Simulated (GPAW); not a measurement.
Planning a run of GPAW 26.7.0 on GeS (Pnma). The input:

```python
import json
import numpy as np
from gpaw.mpi import world
from gpaw import GPAW

calc = GPAW('gs.gpw').fixed_density(kpts={'size': (2, 6, 6), 'gamma': True},
    nbands=206,
    convergence={'bands': 177},
    txt='nscf.txt')
calc.write('full.gpw', mode='all')
res = {}
kpts = calc.get_ibz_k_points()
res['kpts'] = kpts
res['eigenvalues'] = [calc.get_eigenvalues(kpt=k) for k in range(len(kpts))]
res['n_electrons'] = calc.get_number_of_electrons()

if world.rank == 0:
    with open('result.json', 'w') as f:
        json.dump(res, f, default=lambda x: x.tolist())
```

```sh
mpirun -n 8 gpaw python run.py
```

The stored states that it reads are on a 2×6×6 mesh. It takes space group Pnma (No. 62, orthorhombic). Conventional cell: a = 10.481 Å, b = 3.646 Å, c = 4.299 Å, α = 90.00°, β = 90.00°, γ = 90.00°. Nearest to Ge lie 3 S at 2.44 to 2.45 Å. Nearest to S lie 3 Ge at 2.44 to 2.45 Å. Farther neighbours and most contacts between anions are not listed.

**Question.** Estimate wall time and host memory on 8 MPI ranks of AMD EPYC 7R43, shared host.

It took 1.8 min; on shared hardware allow 55 s to 3.7 min. Peak host memory was 2.3 GiB.

[Paths, hosts, dates, memory and timing lines, banners, echoed tables and standing remarks are left out of the program output.]

[Logs are printed without paths, hosts, clocks, repeated set-up lines and the standing remarks that a program may print on its own settings, such as how far it seeks lower states.]

[Runs of the session that timed out or met a known fault of the program may be left out.]

[Hosts, paths, dates, database ids (printed as entryN), source tags and the programs' standing remarks are cut or masked in the printed files.]
